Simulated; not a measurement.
**MgS (F-43m):Mg_i (4-fold void), thermodynamic levels from a 54-atom cell**

Wanted: the transition levels of a self-interstitial in MgS (F-43m), from a cell of 54 host atoms with 1 Mg put in.

Program: an electronic-structure code. Level of theory: place-levels on r2SCAN runs: charge-transition levels and formation energies with image-charge correction and potential alignment at the atomic sites; PAW set soft_1. Results are calculated unless marked as measured.

This is a report of a sequence of runs, with most program output left out.

**1. Set-up**

The cell holds 55 atoms: 28 Mg and 27 S. Its edges and angles: a = 12.014 Å, b = 12.014 Å, c = 12.014 Å, α = 60.0°, β = 60.0°, γ = 60.0°. It derives from MgS (space group F-43m). Nearest the centre at fractional (0.250, 0.250, 0.917): Mg55 at 0.00 Å, Mg25 at 2.45 Å, Mg7 at 2.45 Å, Mg19 at 2.45 Å, Mg29 at 2.45 Å, S8 at 2.83 Å, S20 at 2.83 Å, S30 at 2.83 Å.

Coordinates:

```xyz
55
Lattice="0.0000 8.4952 8.4952 8.4952 0.0000 8.4952 8.4952 8.4952 0.0000" Properties=species:S:1:pos:R:3 pbc="T T T"
Mg    0.0000    0.0000    0.0000
S     1.4159    1.4159    1.4159
Mg    2.8317    2.8317    0.0000
S     4.2476    4.2476    1.4159
Mg    5.6634    5.6634    0.0000
S     7.0793    7.0793    1.4159
Mg    2.8317    0.0000    2.8317
S     4.2476    1.4159    4.2476
Mg    5.6634    2.8317    2.8317
S     7.0793    4.2476    4.2476
Mg    8.4952    5.6634    2.8317
S     9.9110    7.0793    4.2476
Mg    5.6634    0.0000    5.6634
S     7.0793    1.4159    7.0793
Mg    8.4952    2.8317    5.6634
S     9.9110    4.2476    7.0793
Mg   11.3269    5.6634    5.6634
S    12.7427    7.0793    7.0793
Mg    0.0000    2.8317    2.8317
S     1.4159    4.2476    4.2476
Mg    2.8317    5.6634    2.8317
S     4.2476    7.0793    4.2476
Mg    5.6634    8.4952    2.8317
S     7.0793    9.9110    4.2476
Mg    2.8317    2.8317    5.6634
S     4.2476    4.2476    7.0793
Mg    5.6634    5.6634    5.6634
S     7.0793    7.0793    7.0793
Mg    8.4952    8.4952    5.6634
S     9.9110    9.9110    7.0793
Mg    5.6634    2.8317    8.4952
S     7.0793    4.2476    9.9110
Mg    8.4952    5.6634    8.4952
S     9.9110    7.0793    9.9110
Mg   11.3269    8.4952    8.4952
S    12.7427    9.9110    9.9110
Mg    0.0000    5.6634    5.6634
S     1.4159    7.0793    7.0793
Mg    2.8317    8.4952    5.6634
S     4.2476    9.9110    7.0793
Mg    5.6634   11.3269    5.6634
S     7.0793   12.7427    7.0793
Mg    2.8317    5.6634    8.4952
S     4.2476    7.0793    9.9110
Mg    5.6634    8.4952    8.4952
S     7.0793    9.9110    9.9110
Mg    8.4952   11.3269    8.4952
S     9.9110   12.7427    9.9110
Mg    5.6634    5.6634   11.3269
S     7.0793    7.0793   12.7427
Mg    8.4952    8.4952   11.3269
S     9.9110    9.9110   12.7427
Mg   11.3269   11.3269   11.3269
S    12.7427   12.7427   12.7427
Mg    9.9110    9.9110    4.2476
```

Known beforehand: the electronic dielectric constant, 4.14, and the static one, 6.73, computed on the host (DFPT, PBEsol, on the r2SCAN cell), and a cell off the functional's own equilibrium shifts the ionic part.

The cell's shortest repeat is 12.0 Å.

**2. The runs of each charge state**

A transition level is the Fermi level at which two charge states cost the same, so each charge needs its own total energy, at its own relaxed structure.

Each atom starts 0.05 Å or so off its site in a random direction: a symmetric start keeps its symmetry, and would miss off-centre moves and Jahn–Teller distortions. Forces are taken at one point at (¼, ¼, ¼). The cell holds 1 electron more than the neutral one, with a uniform background that keeps it neutral on the whole. The electron count is odd, so at least one spin is unpaired; this run locks the moment at 1 μB.

The sampling was tested on the host first: at the k-points planned (1x1x1 shifted 0.25 0.25 0.25) its energy lies 0.020 eV an atom from the dense-mesh value, under the bound of 0.02 eV set for this test; that bounds the host's error, not the defect's.

One of the inputs; charge, spin and start change from state to state.

File qm1_M1.relax/input.yaml:

```yaml
crystal:
  lattice:
    - [0.0, 2.83172021, 2.83172021]
    - [2.83172021, 0.0, 2.83172021]
    - [2.83172021, 2.83172021, 0.0]
  atoms:
    - { symbol: Mg, position: [0.0, 0.0, 0.0] }
    - { symbol: S, position: [0.25, 0.25, 0.25] }
  supercell: [3, 3, 3]
  defects: [{ interstitial: { symbol: Mg, position: [0.25, 0.25, 0.916667] } }]
total_charge: -1
basis:
  ecutwfc: 500
  xc_grid: 2
hamiltonian:
  xc: r2scan
  pseudopotentials: { kind: paw, paw: { folder: soft_1 } }
kpoints:
  mp_grid: { grid: [1, 1, 1], shift: [0.25, 0.25, 0.25] }
magnetization:
  spin_polarized: true
  initial_magnetization: 1
  spin_locking: { lock_magnetization: hard }
scf:
  occupations: { method: fixed }
  max_iter: 100
output:
  forces: true
  charged_corrections: { epsilon: 4.14, static_epsilon: 6.73 }
relax:
  f_tol: 0.02
  max_steps: 80
  random_displacement: { amplitude: 0.05, seed: 6063 }
checkpoint:
  write: "../qm1_M1.relax.run"
  compress: false
  write_wavefunctions: true
  write_every: 100000
```

Command:

```console
> dft run input.yaml --threads 4 --pin off --max-ram 15073MiB --backend cpu --events-out ev --progress --plain --runs-dir out
```

Defect states can disperse in a cell of this size, so the energy is taken again at a 2×2×2 shifted mesh, on the relaxed structure.

The run of this state that the levels use, under r2SCAN:

File qm1_M1.point/input.yaml:

```yaml
crystal:
  checkpoint: "../qm1_M1.relax.run"
  host: checkpoint
total_charge: -1
basis:
  ecutwfc: 500
  xc_grid: 2
hamiltonian:
  xc: r2scan
  pseudopotentials: { kind: paw, paw: { folder: soft_1 } }
kpoints:
  mp_grid: { grid: [2, 2, 2], shift: [0.5, 0.5, 0.5] }
magnetization:
  spin_polarized: true
  initial_magnetization: 1
  spin_locking: { lock_magnetization: hard }
scf:
  occupations: { method: fermi_dirac, width: 0.01 }
  max_iter: 100
output:
  forces: true
  eigenvalues: true
  charged_corrections:
    epsilon: 4.14
    static_epsilon: 6.73
    defect_position: [0.25, 0.25, 0.916667]
  eigenstates: { localisation: true }
  populations: true
  efg: {}
checkpoint:
  read: "../qm1_M1.relax.run"
  write: "../qm1_M1.point.run"
  compress: false
  write_wavefunctions: false
  write_every: 100000
```

Relaxations under r2SCAN at one point at (¼, ¼, ¼); times on 4 threads of Arm Neoverse V1, shared host:

```
charge  moment (μB)  occupations    outcome  steps  largest displacement against the far atoms (Å)     time
    −1            1        fixed  converged     19                                            1.01   22 min
     0            0        fixed  converged     18                                            0.84  7.2 min
    +1            1        fixed  converged      9                                            0.41   11 min
    +2            0        fixed  converged      5                                            0.32  2.3 min
```

Single points under r2SCAN at a 2×2×2 shifted mesh; times on 4 threads of Arm Neoverse V1, shared host:

```
charge  moment (μB)  occupations    outcome     time
    −1            1  fermi-dirac  converged  6.5 min
     0            0  fermi-dirac  converged  2.7 min
    +1            1  fermi-dirac  converged  7.5 min
    +2            0  fermi-dirac  converged  2.8 min
```

Distances (Å) from Mg55 to the nearest atoms after relaxation with r2SCAN:

```
charge  moment (μB)      1.       2.       3.       4.       5.       6.
    −1            1  S 2.36   S 2.72   S 2.72  Mg 2.74  Mg 2.74  Mg 2.89
     0            0  S 2.37   S 2.54   S 2.54  Mg 2.62  Mg 2.67  Mg 2.81
    +1            1  S 2.46  Mg 2.70  Mg 2.70   S 2.73  Mg 2.73   S 2.73
    +2            0  S 2.67   S 2.67   S 2.67   S 2.68   S 2.68   S 2.68
```

**3. place-levels, r2SCAN**

A charged cell interacts with its images and the background, and its potential has another zero than the host's. place-levels removes the first by a point-charge model, screened by the static dielectric constant since the ions have relaxed around the charge, and the second by comparing potentials at atoms far from the defect.

The host is a run of the defect-free crystal in the same cutoffs, grids and k-points, so that basis and sampling errors cancel in part in the differences. The host is run in a cell of 2 atoms on a matching mesh. Its band edges are searched through the zone by a band path, so the gap is smaller than, or equal to, that on the mesh. Chemical potentials are energies per atom of Mg (hcp), run with the same functional and cutoff.

File levels.point.yaml:

```yaml
host:
  run: host.point.run
states: [qm1_M1.point.run, q0.point.run, qp1_M1.point.run, qp2.point.run]
geometry_from:
  qm1_M1.point.run: qm1_M1.relax.run
  q0.point.run: q0.relax.run
  qp1_M1.point.run: qp1_M1.relax.run
  qp2.point.run: qp2.relax.run
  host.point.run: host.relax.run
chemical_potentials:
  Mg:
    energy: -1926.407918
    dataset: "<sha256 of the dataset>"
epsilon: 4.14
static_epsilon: 6.73
vertical:
  - { from: qm1_M1.point.run, to: qm1_M1.point_neutral.run }
  - { from: qp1_M1.point.run, to: qp1_M1.point_neutral.run }
  - { from: qp2.point.run, to: qp2.point_neutral.run }
```

Command:

```console
> dft place-levels levels.point.yaml -- --threads 4 --pin off --max-ram 15073MiB
```

It took 0.47 s on 4 threads of Arm Neoverse V1, shared host.

Levels between the charges placed, in eV above the valence top:

```
        gap (eV)  (+2/+1)  (+1/0)  (0/−1)
r2SCAN      4.14     3.42    3.84    4.56
```

Corrections by state:

```
charge  moment (μB)  image terms and alignment (eV)  band filling (eV)  ε used  over the lowest of its charge, as the program ranks them, band filling apart (eV)
    +2          0.0                           1.440                  -    6.73                                                                              0.000
    +1          1.0                           0.485                  -    6.73                                                                              0.000
     0          0.0                           0.168                  -       -                                                                              0.000
    −1          1.0                           0.525                  -    6.73                                                                              0.000
```

The charged structures listed were also run neutral, and place-levels reads from each pair, by the potential or the spins, how wide the charge is by which they differ; that can be the carrier of either run.

```
charge  rms radius (Å)  spread where it is widest against the cell (Å)  wide from (Å)  reading
    +2             5.6                                            3.26           1.70     wide
    +1             5.7                                            3.41           1.70     wide
    −1             2.4                                            1.52           1.70   narrow
```

The neutral runs of these pairs need not share the spin of the lowest neutral state, and very wide values only mean spread over the cell.

From the program's caveats on the states, each cut to its opening words:

- charge +2: it parts from the run at its places by a charge that spreads by about 3.3 Å along one vector (1.7 Å or more is wide), by its potential at epsilon 4.14, taken [...]
- charge +1 (1 μB): it parts from the run at its places by a charge that spreads by about 3.4 Å along one vector (1.7 Å or more is wide), by its potential at epsilon 4.14, taken [...]
- charge +1 (1 μB), −1 (1 μB): flagged: stability check not made
- charge 0: the far atoms show a dipole or second moment of the defect's charge, for which the correction takes or leaves out 0.168 eV: further moments aren't read, and [...]
- charge −1 (1 μB): the far atoms show a dipole or second moment of the defect's charge, for which the correction takes or leaves out 0.45 eV: further moments aren't read, and the [...]

The host's formation energy from the elements is -1.647 eV per atom; it sets how far the chemical potentials can move.

Limit set by the element alone; other compounds of these elements are not counted. Chemical potentials from the elements' reference states: Mg 0.00 eV, S -3.29 eV. Formation energies (Mg-rich), with the Fermi level at the valence top and at the conduction bottom (gap 4.14 eV):

```
charge  at valence top (eV)  at conduction bottom (eV)  correction included (eV)
    +2                -2.75                       5.54                      1.44
    +1                 0.67                       4.81                      0.49
     0                 4.50                       4.50                      0.17
    −1                 9.06                       4.92                      0.53
```

```json
{"Fermi level (eV)": "0.00", "lowest formation energy (eV)": "-2.75"}
{"Fermi level (eV)": "0.38", "lowest formation energy (eV)": "-2.00"}
{"Fermi level (eV)": "0.75", "lowest formation energy (eV)": "-1.24"}
{"Fermi level (eV)": "1.13", "lowest formation energy (eV)": "-0.49"}
{"Fermi level (eV)": "1.51", "lowest formation energy (eV)": "0.26"}
{"Fermi level (eV)": "1.88", "lowest formation energy (eV)": "1.01"}
{"Fermi level (eV)": "2.26", "lowest formation energy (eV)": "1.77"}
{"Fermi level (eV)": "2.64", "lowest formation energy (eV)": "2.53"}
{"Fermi level (eV)": "3.01", "lowest formation energy (eV)": "3.28"}
{"Fermi level (eV)": "3.39", "lowest formation energy (eV)": "4.03"}
{"Fermi level (eV)": "3.77", "lowest formation energy (eV)": "4.43"}
{"Fermi level (eV)": "4.14", "lowest formation energy (eV)": "4.50"}
```

Limit set by the element alone; other compounds of these elements are not counted. Chemical potentials from the elements' reference states: S 0.00 eV, Mg -3.29 eV. Formation energy by charge state (S-rich; gap 4.14 eV):

```
charge  at valence top (eV)  at conduction bottom (eV)  correction included (eV)
    +2                 0.54                       8.83                      1.44
    +1                 3.96                       8.10                      0.49
     0                 7.80                       7.80                      0.17
    −1                12.36                       8.21                      0.53
```

```csv
Fermi level (eV),lowest formation energy (eV)
0.00,0.54
0.38,1.30
0.75,2.05
1.13,2.80
1.51,3.56
1.88,4.31
2.26,5.07
2.64,5.82
3.01,6.57
3.39,7.32
3.77,7.73
4.14,7.80
```

**4. The same at the relaxations' own k-points**

The relaxations' own energies give the levels at their sampling, for comparison.

File levels.relax_mesh.yaml:

```yaml
host:
  run: host.relax.run
states: [qm1_M1.relax.run, q0.relax.run, qp1_M1.relax.run, qp2.relax.run]
chemical_potentials:
  Mg:
    energy: -1926.407918
    dataset: "<sha256 of the dataset>"
```

Command:

```console
> dft place-levels levels.relax_mesh.yaml -- --threads 4 --pin off --max-ram 15073MiB
```

Run time: 0.14 s. Hardware: 4 threads.

Levels between neighbouring charges, in eV above the valence top:

```
                        gap (eV)  (+2/+1)  (+1/0)  (0/−1)
one point at (¼, ¼, ¼)      4.13     3.32    3.71    4.44
  a 2×2×2 shifted mesh      4.14     3.42    3.84    4.56
```

Going from one point at (¼, ¼, ¼) to a 2×2×2 shifted mesh moves the levels that carry no band-filling term by up to 0.12 eV and formation energies against the elements by up to 0.28 eV.

**5. What a wrong or other choice does**

In this try the input is made faulty on purpose, to show what that does.

Another version of the file is tried.

levels.try0.yaml is levels.point.yaml with these lines changed:

```diff
-  run: host.point.run
+  run: qm1_M1.point.run
```

Command:

```console
> dft place-levels levels.try0.yaml -- --threads 4 --pin off --max-ram 15073MiB
```

It took 0.01 s on 4 threads of Arm Neoverse V1, shared host.

The change: a defect cell named as host.

The command refused this file.

**6. Results**

- gap of the host: 4.14 eV (r2SCAN)
- level (plus 2/plus 1): 3.42 eV above the valence top
- level (plus 1/0): 3.84 eV above the valence top
- level (0/minus 1): 4.56 eV above the valence top, past the conduction bottom
- lowest of the charges placed, just above the valence top (0.02 eV): +2
- lowest of the charges placed, just below the conduction bottom (0.02 eV): 0
- lowest formation energy at mid-gap of the charges run, Mg-rich: 1.39 eV
- lowest formation energy at mid-gap of the charges run, S-rich: 4.69 eV

What this shows: Of the charges placed (−1, 0, +1 and +2), the lowest changes at 3.42 eV (+2/+1) and 3.84 eV (+1/0) above the valence top, in a gap of 4.14 eV. (+2/+1) and (+1/0) lie nearer to a band edge than the share of the finite-size correction in them (0.95 and 0.32 eV), and that correction holds for a localised charge alone. Charges above +2 were not placed, so these runs say nothing of levels that involve them. States placed: +2 at 0 μB; +1 at 1 μB; 0 at 0 μB; −1 at 1 μB. Other spin states or structures, where not listed, weren't placed. At charge −1 the atom put in ends up to 0.8 Å from its starting place, so the name tells the start alone and the levels can join different sites. Going from one point at (¼, ¼, ¼) to a 2×2×2 shifted mesh moves the levels that carry no band-filling term by up to 0.12 eV and formation energies against the elements by up to 0.28 eV. Keep in mind: r2SCAN makes the gap too small and tends to spread out bound carriers.

[Logs are printed without paths, hosts, clocks, repeated set-up lines and the standing remarks that a program may print on its own settings, such as how far it seeks lower states.]

[Hosts, paths, dates, database ids (printed as entryN), source tags and the programs' standing remarks are cut or masked in the printed files.]

[Where a table of states has a column of steps, it counts the stored structures, which are thinned; the runs took as many ionic steps or more.]

[A defect's name tells the site on which it was built; relaxed atoms can leave that site.]

[For some hosts the program warned that the k-mesh of the response run may be too coarse for force constants and the static dielectric constant; such warnings are not shown here.]
